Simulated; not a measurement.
**CaS (Oldhamite): the PBE gap against the wavefunction cutoff**

How far can the wavefunction cutoff be lowered for the gap of CaS (Oldhamite)?

Calculated with an electronic-structure code; DFT, PBE, plane waves, PAW; PAW set soft_1.

The database entry behind the starting cell differs from later determinations by our own check (0.1 to 0.3 % short, probably kX units), so it need not match the best structure at ambient conditions.

### 1. The starting structure

It takes space group Fm-3m (No. 225, cubic). The conventional cell has a = 5.686 Å, b = 5.686 Å, c = 5.686 Å, α = 90.00°, β = 90.00°, γ = 90.00°. Nearest to Ca lie 6 S at 2.84 Å. Nearest to S lie 6 Ca at 2.84 Å. Farther neighbours and most contacts between anions are not listed.

The cell and positions come from the Crystallography Open Database and are kept as given unless a step says otherwise.

### 2. Wavefunction cutoff: 190 eV

input.yaml

```yaml
crystal:
  lattice:
    - [0.0, 2.843, 2.843]
    - [2.843, 0.0, 2.843]
    - [2.843, 2.843, 0.0]
  atoms:
    - { symbol: Ca, position: [0.0, 0.0, 0.0] }
    - { symbol: S, position: [0.5, 0.5, 0.5] }
kpoints:
  mp_grid: { grid: [8, 8, 8] }
  band_path:
    path:
      - [0.0, 0.0, 0.0]
      - [0.5, 0.0, 0.5]
      - [0.625, 0.25, 0.625]
      - [0.375, 0.375, 0.75]
      - [0.5, 0.5, 0.5]
      - [0.5, 0.25, 0.75]
    npoints: 1
hamiltonian:
  xc: pbe
  pseudopotentials: { kind: paw, paw: { folder: soft_1 } }
scf:
  occupations: { method: fermi_dirac, width: 0.02 }
  n_extra_bands: 4
  max_iter: 80
output:
  eigenvalues: true
basis:
  ecutwfc: 190.0
```

Command:

```sh
$ dft run input.yaml --threads 24 --pin off --max-ram 82944MiB --backend cuda --events-out ev --progress --plain --runs-dir out --devices 1 --max-vram 78GiB
```

Numbers of over 12 decimals in the logs are rounded to 6 here.

What it wrote:

```text
Warning: basis.ecutwfc = 190 eV is below the records' recommended 420 eV, and the density's cutoff is lower with it unless basis.ecutrho_ratio is high enough to keep the records' density cutoff: compare with a run at a higher cutoff
scf.n_extra_bands = 4 over 8 filled bands (N_el = 16.0): the run solves 12 bands
GPUs: using 1 of 1 available (devices: 1).
Engine: dft, aarch64-unknown-linux-gnu
Pseudopotentials: kind: paw
Pseudopotential: Ca, paw, valence charge 10, recommended cutoff 420 eV (normal), soft_1/Ca.paw
Pseudopotential: S, paw, valence charge 6, recommended cutoff 420 eV (normal), soft_1/S.paw
Functional definition: PBE
  parameter kappa = 0.804
  parameter beta = 0.066725
  exchange = pbe_x(kappa = kappa, mu = beta*pi^2/3)
  correlation = pbe_c(beta = beta)
device memory: the entry about to start is reckoned to put 0.6 GiB on a device that reports 178.2 GiB free (of which the cap on the GPU budget leaves the run 78.0 GiB)
GPU FFT provider: cuFFT
GPU libraries: cuBLAS 13.8.1, cuFFT 12.4.0, cuSOLVER 12.3.2
GPU matrix products: emulated (plane waves: as basis.precision tells), large ones in fixed point in workspaces of 1.00 GiB
Crystal: 2 atoms, lattice volume = 45.958 Å³
Basis set: ecut = 190 eV, 283 PW (Γ)
Bands: 12, of which v1, the nominal top of the filled ones, is band 8 counted from 1 (7 counted from 0)
Symmetry: 48 space group operations
Space group: Fm-3m (ITA 225), of the structure as read, at distance tolerance 3.6e-5 Å
k-points: 29 of 512
Non-local potential: Ca, projectors of the file, l = 0: 3, l = 1: 2, l = 2: 2
Non-local potential: S, projectors of the file, l = 0: 2, l = 1: 2, l = 2: 1
PAW form: soft (Blöchl's): semilocal exchange-correlation on the pseudo side does not see the compensation charge
PAW one-centre angular grid: Ca, 110 points (default); XC on 64 Gauss nodes
PAW one-centre angular grid: S, 110 points (default); XC on 64 Gauss nodes
Initial density: superposition of atomic densities (chi_scale 0.1, normalization cell, long waves kept (reshape's long-wave potential 0.00 eV rms))
Initial wavefunctions: pseudopotential atomic-orbital guess
GPU buffer pool allocated for 8000 grid points (all kernels)
GPU transforms: local potential and band sums: pruned to the plane-wave sphere, on 18×18×20
Functional: x = pbe(κ = 0.804, μ = 0.219515), c = pbe(β = 0.066725)
SCF iter   1: F=—  HF=-2721.599394 eV  |F-HF|=—  |Δ(HF+E_count)|=         —  Δρ=3.63e-2  dr2=5.12e-1  ethr=3.10e-3  ⟨swp⟩=7.1  Hψ=2483  notcnv=0
preconditioner: auto → none  [insulator: Δε(μ)=2.070 eV  Ē_g=9.117 eV  σ=0.020 eV  W_gap=1.00  n_scr=14 (ndim 8)  ℏωp=15.5 eV  f_vac=0.000  D(μ)=0.00/eV (n_scr^D=0)  ε∞_Penn≈3.9]
SCF iter   2: F=—  HF=-2721.483761 eV  |F-HF|=—  |Δ(HF+E_count)|=   1.16e-1  Δρ=1.75e-2  dr2=9.24e-2  ethr=3.10e-3  ⟨swp⟩=2.4  Hψ=731  notcnv=0
SCF iter   3: F=—  HF=-2721.488189 eV  |F-HF|=—  |Δ(HF+E_count)|=   4.43e-3  Δρ=6.76e-3  dr2=1.37e-2  ethr=5.77e-4  ⟨swp⟩=2.0  Hψ=529  notcnv=0
SCF iter   4: F=—  HF=-2721.488226 eV  |F-HF|=—  |Δ(HF+E_count)|=   3.72e-5  Δρ=8.01e-4  dr2=2.72e-4  ethr=8.56e-5  ⟨swp⟩=2.2  Hψ=552  notcnv=0
SCF iter   5: F=—  HF=-2721.488344 eV  |F-HF|=—  |Δ(HF+E_count)|=   1.18e-4  Δρ=1.25e-4  dr2=4.84e-6  ethr=1.70e-6  ⟨swp⟩=2.0  Hψ=442  notcnv=0
SCF iter   6: F=—  HF=-2721.488332 eV  |F-HF|=—  |Δ(HF+E_count)|=   1.23e-5  Δρ=1.16e-5  dr2=7.11e-8  ethr=6.25e-10  ⟨swp⟩=3.0  Hψ=1510  notcnv=0
SCF iter   7: F=-2721.488332 eV  HF=-2721.488332 eV  |F-HF|=1.84e-10  |Δ(HF+E_count)|=   1.13e-8  Δρ=1.30e-6  dr2=1.10e-9  ethr=4.44e-10  ⟨swp⟩=1.0  Hψ=1033  notcnv=0
SCF 1 converged in 7 iterations: F = -2721.488332 eV  dr2 = 1.10e-9
[...]
device memory: the entry about to start is reckoned to put 1.2 GiB on a device that reports 178.2 GiB free (of which the cap on the GPU budget leaves the run 78.0 GiB)
NSCF: frozen V_eff on 6 k-points
SCF converged after 7 iterations
Free energy (F): -2721.488332 eV
Harris-Foulkes:  -2721.488332 eV  (|F-HF|=1.84e-10)
Internal energy: -2721.488332 eV  (E = F + TS)
E sigma→0 (E₀):  -2721.488332 eV
Fermi energy:    7.337012 eV
--- Per-component energies (eV) ---
  E_band       = -135.749146
  E_kinetic    = 362.297556
  E_local      = -821.649227  (includes V_loc(G=0)·N_el)
  E_nonlocal   = 120.182717
  E_hartree    = 263.885333
  E_xc         = -218.889427
  E_vxc        = -244.268682  (∫ρ·V_xc dr)
  E_paw        = -1472.181175  (= ΣΔE_a)
  E_vpaw       = -80.082437  (= ΣTr[D̂ρ^β])
  E_aug_tail   = -0.000017  (compensation charges beyond the density's cutoff)
  E_ewald      = -955.134092
  E_smearing   = -0.000000  (= −TS)
  E_closure    = 0.000000  (closes the sum)
  Σ components = -2721.488332   (vs F -2721.488332, Δ=0.00e0)
--- Band table (eV; the first three rows and the last of 29) ---
  k-point 0: bands = [... 4 lower, -5.1086, 6.0645, 6.0645, 6.0645, 10.3296, 10.6390, 10.6390, 10.6390]
  k-point 1: bands = [... 4 lower, -4.9776, 5.4210, 5.8536, 5.8536, 10.4675, 10.9115, 10.9115, 11.1702]
  k-point 2: bands = [... 4 lower, -4.7055, 4.2574, 5.4203, 5.4203, 10.5537, 11.4344, 11.4344, 12.5315]
  k-point 28: bands = [... 4 lower, -4.2806, 4.2867, 4.2867, 4.5285, 11.3248, 11.3248, 12.5358, 13.2719]
```

Run time: 1.6 s. Hardware: 1 × NVIDIA GB200 (shared by 2 runs) with 24 threads of Arm Neoverse V2, shared host; peak memory 0.98 GiB.

Numbers from this step:

- gap: 2.545 eV
- valence top at: Γ
- conduction bottom at: X
- least direct gap: 3.327 eV

The gap is indirect, with the least direct gap 0.78 eV higher.

### 3. Wavefunction cutoff: 290 eV

Changes to input.yaml since step 2:

```diff
@@ -23,3 +23,3 @@
 scf:
-  occupations: { method: fermi_dirac, width: 0.02 }
+  occupations: { method: fixed }
   n_extra_bands: 4
@@ -29,2 +29,2 @@
 basis:
-  ecutwfc: 190.0
+  ecutwfc: 290.0
```

What it wrote:

```text
[...]
GPUs: using 1 of 1 available (devices: 1).
[...]
GPU FFT provider: cuFFT
GPU libraries: cuBLAS 13.8.1, cuFFT 12.4.0, cuSOLVER 12.3.2
[...]
Crystal: 2 atoms, lattice volume = 45.958 Å³
Basis set: ecut = 290 eV, 531 PW (Γ)
Bands: 12, of which v1, the nominal top of the filled ones, is band 8 counted from 1 (7 counted from 0)
Symmetry: 48 space group operations
[...]
Fermi energy:    6.032544 eV
[...]
--- Band table (eV; the first three rows and the last of 29) ---
  k-point 0: bands = [... 4 lower, -5.2986, 6.0325, 6.0325, 6.0325, 10.2021, 10.2021, 10.2021, 10.2266]
  k-point 1: bands = [... 4 lower, -5.1899, 5.3718, 5.8067, 5.8067, 10.2018, 10.4318, 10.4318, 10.9937]
  k-point 2: bands = [... 4 lower, -4.9123, 4.2047, 5.3621, 5.3621, 10.3339, 11.0212, 11.0212, 12.2352]
  k-point 28: bands = [... 4 lower, -4.5487, 4.2448, 4.2448, 4.4784, 10.8713, 10.8713, 12.0554, 12.4933]
[key lines of the parts left out:]
SCF converged after 7 iterations
Free energy (F): -2723.228705 eV
```

The job ended after 1.6 s (1 × NVIDIA GB200 (shared by 2 runs) with 24 threads; peak memory 0.93 GiB).

This step gave:

```yaml
gap: 2.356 eV
valence_top_at: Γ
conduction_bottom_at: X
least_direct_gap: 3.166 eV
```

The gap is 2.356 eV, −0.189 eV from the run before at this level.

### 4. Wavefunction cutoff: 420 eV (the default)

input.yaml, the sections that differ from step 3:

```yaml
kpoints:
  mp_grid: { grid: [8, 8, 8] }
  band_path:
    path:
      - [[0.0, 0.0, 0.0], [0.5, 0.0, 0.5], [0.625, 0.25, 0.625]]
      - [[0.375, 0.375, 0.75], [0.0, 0.0, 0.0], [0.5, 0.5, 0.5], [0.5, 0.25, 0.75], [0.5, 0.0, 0.5]]
    npoints: 10
scf:
  occupations: { method: fermi_dirac, width: 0.02 }
  n_extra_bands: 4
# crystal, hamiltonian, output: as in step 3
# basis: removed
```

What it wrote:

```text
[...]
GPUs: using 1 of 1 available (devices: 1).
[...]
GPU FFT provider: cuFFT
GPU libraries: cuBLAS 13.8.1, cuFFT 12.4.0, cuSOLVER 12.3.2
[...]
Crystal: 2 atoms, lattice volume = 45.958 Å³
Basis set: ecut = 420 eV, 893 PW (Γ)
Bands: 12, of which v1, the nominal top of the filled ones, is band 8 counted from 1 (7 counted from 0)
Symmetry: 48 space group operations
[...]
Fermi energy:    7.208311 eV
[...]
--- Band table (eV; the first three rows and the last of 29) ---
  k-point 0: bands = [... 4 lower, -5.3026, 6.0332, 6.0332, 6.0332, 10.1955, 10.1955, 10.1955, 10.2166]
  k-point 1: bands = [... 4 lower, -5.1942, 5.3718, 5.8068, 5.8068, 10.1946, 10.4246, 10.4246, 10.9847]
  k-point 2: bands = [... 4 lower, -4.9190, 4.2043, 5.3615, 5.3615, 10.3215, 11.0058, 11.0058, 12.2170]
  k-point 28: bands = [... 4 lower, -4.5579, 4.2447, 4.2447, 4.4779, 10.8617, 10.8617, 12.0386, 12.4722]
[key lines of the parts left out:]
SCF converged after 7 iterations
Free energy (F): -2723.262623 eV
```

Elapsed: 2.2 s, on 1 × NVIDIA GB200 (shared by 2 runs) with 24 threads; peak memory 0.97 GiB.

Numbers from this step:

```yaml
gap: 2.350 eV
valence_top_at: Γ
conduction_bottom_at: X
least_direct_gap: 3.160 eV
```

The gap is 2.350 eV, −0.006 eV from the run before at this level.

### 5. Wavefunction cutoff: 630 eV

input.yaml, the sections that differ from step 4:

```yaml
kpoints:
  mp_grid: { grid: [8, 8, 8] }
  band_path:
    path:
      - [0.0, 0.0, 0.0]
      - [0.5, 0.0, 0.5]
      - [0.625, 0.25, 0.625]
      - [0.375, 0.375, 0.75]
      - [0.5, 0.5, 0.5]
      - [0.5, 0.25, 0.75]
    npoints: 1
scf:
  occupations: { method: fixed }
  n_extra_bands: 4
  max_iter: 80
basis:
  ecutwfc: 630.0
# crystal, hamiltonian, output: as in step 4
```

What it wrote:

```text
[...]
GPUs: using 1 of 1 available (devices: 1).
[...]
GPU FFT provider: cuFFT
GPU libraries: cuBLAS 13.8.1, cuFFT 12.4.0, cuSOLVER 12.3.2
[...]
Crystal: 2 atoms, lattice volume = 45.958 Å³
Basis set: ecut = 630 eV, 1639 PW (Γ)
Bands: 12, of which v1, the nominal top of the filled ones, is band 8 counted from 1 (7 counted from 0)
Symmetry: 48 space group operations
[...]
Fermi energy:    6.033119 eV
[...]
--- Band table (eV; the first three rows and the last of 29) ---
  k-point 0: bands = [... 4 lower, -5.3027, 6.0331, 6.0331, 6.0331, 10.1953, 10.1953, 10.1953, 10.2165]
  k-point 1: bands = [... 4 lower, -5.1943, 5.3717, 5.8068, 5.8068, 10.1944, 10.4244, 10.4244, 10.9847]
  k-point 2: bands = [... 4 lower, -4.9192, 4.2043, 5.3614, 5.3614, 10.3213, 11.0056, 11.0056, 12.2166]
  k-point 28: bands = [... 4 lower, -4.5580, 4.2447, 4.2447, 4.4779, 10.8615, 10.8615, 12.0381, 12.4719]
[key lines of the parts left out:]
SCF converged after 7 iterations
Free energy (F): -2723.263001 eV
```

Run time: 1.6 s. Hardware: 1 × NVIDIA GB200 (shared by 2 runs) with 24 threads; peak memory 0.98 GiB; 1.7 s of CPU time.

This step gave:

```yaml
gap: 2.350 eV
valence_top_at: Γ
conduction_bottom_at: X
least_direct_gap: 3.160 eV
```

The gap is 2.350 eV, as in the run before at this level.

### 6. The series

Differences are against the last row; a negative gap means that bands overlap, and a run with a band path holds that path's time. Times are wall times on 1 × NVIDIA GB200 (shared by 2 runs) with 24 threads of Arm Neoverse V2, shared host, good to a factor of about two.

```csv
wavefunction cutoff,gap (eV),direct gap (eV),gap error (eV),energy error (meV/atom),irreducible k,time
190 eV,2.545,3.327,+0.195,+887.3,29,1.6 s
290 eV,2.356,3.166,+0.006,+17.1,29,1.6 s
420 eV,2.350,3.160,+0.0001,+0.2,29,2.2 s
630 eV,2.350,3.160,+0.000,+0.0,29,1.6 s
```

### 7. What came out

```yaml
190_ev: 2.545 eV
290_ev: 2.356 eV
420_ev: 2.350 eV
630_ev: 2.350 eV
```

What this shows: The gap holds to 0.02 eV from 290 eV on. At 190 eV the gap is off by +0.195 eV and the energy by +887 meV/atom.

[Paths, hosts, dates, memory and timing lines, banners, echoed tables and standing remarks are left out of the program output.]

[Logs are printed without paths, hosts, clocks, repeated set-up lines and the standing remarks that a program may print on its own settings, such as how far it seeks lower states.]

[Runs of the session that timed out or met a known fault of the program may be left out.]

[Cells called generated may have been cut or substituted from an entry of the Crystallography Open Database or the Materials Project.]

[Hosts, paths, dates, database ids (printed as entryN), source tags and the programs' standing remarks are cut or masked in the printed files.]
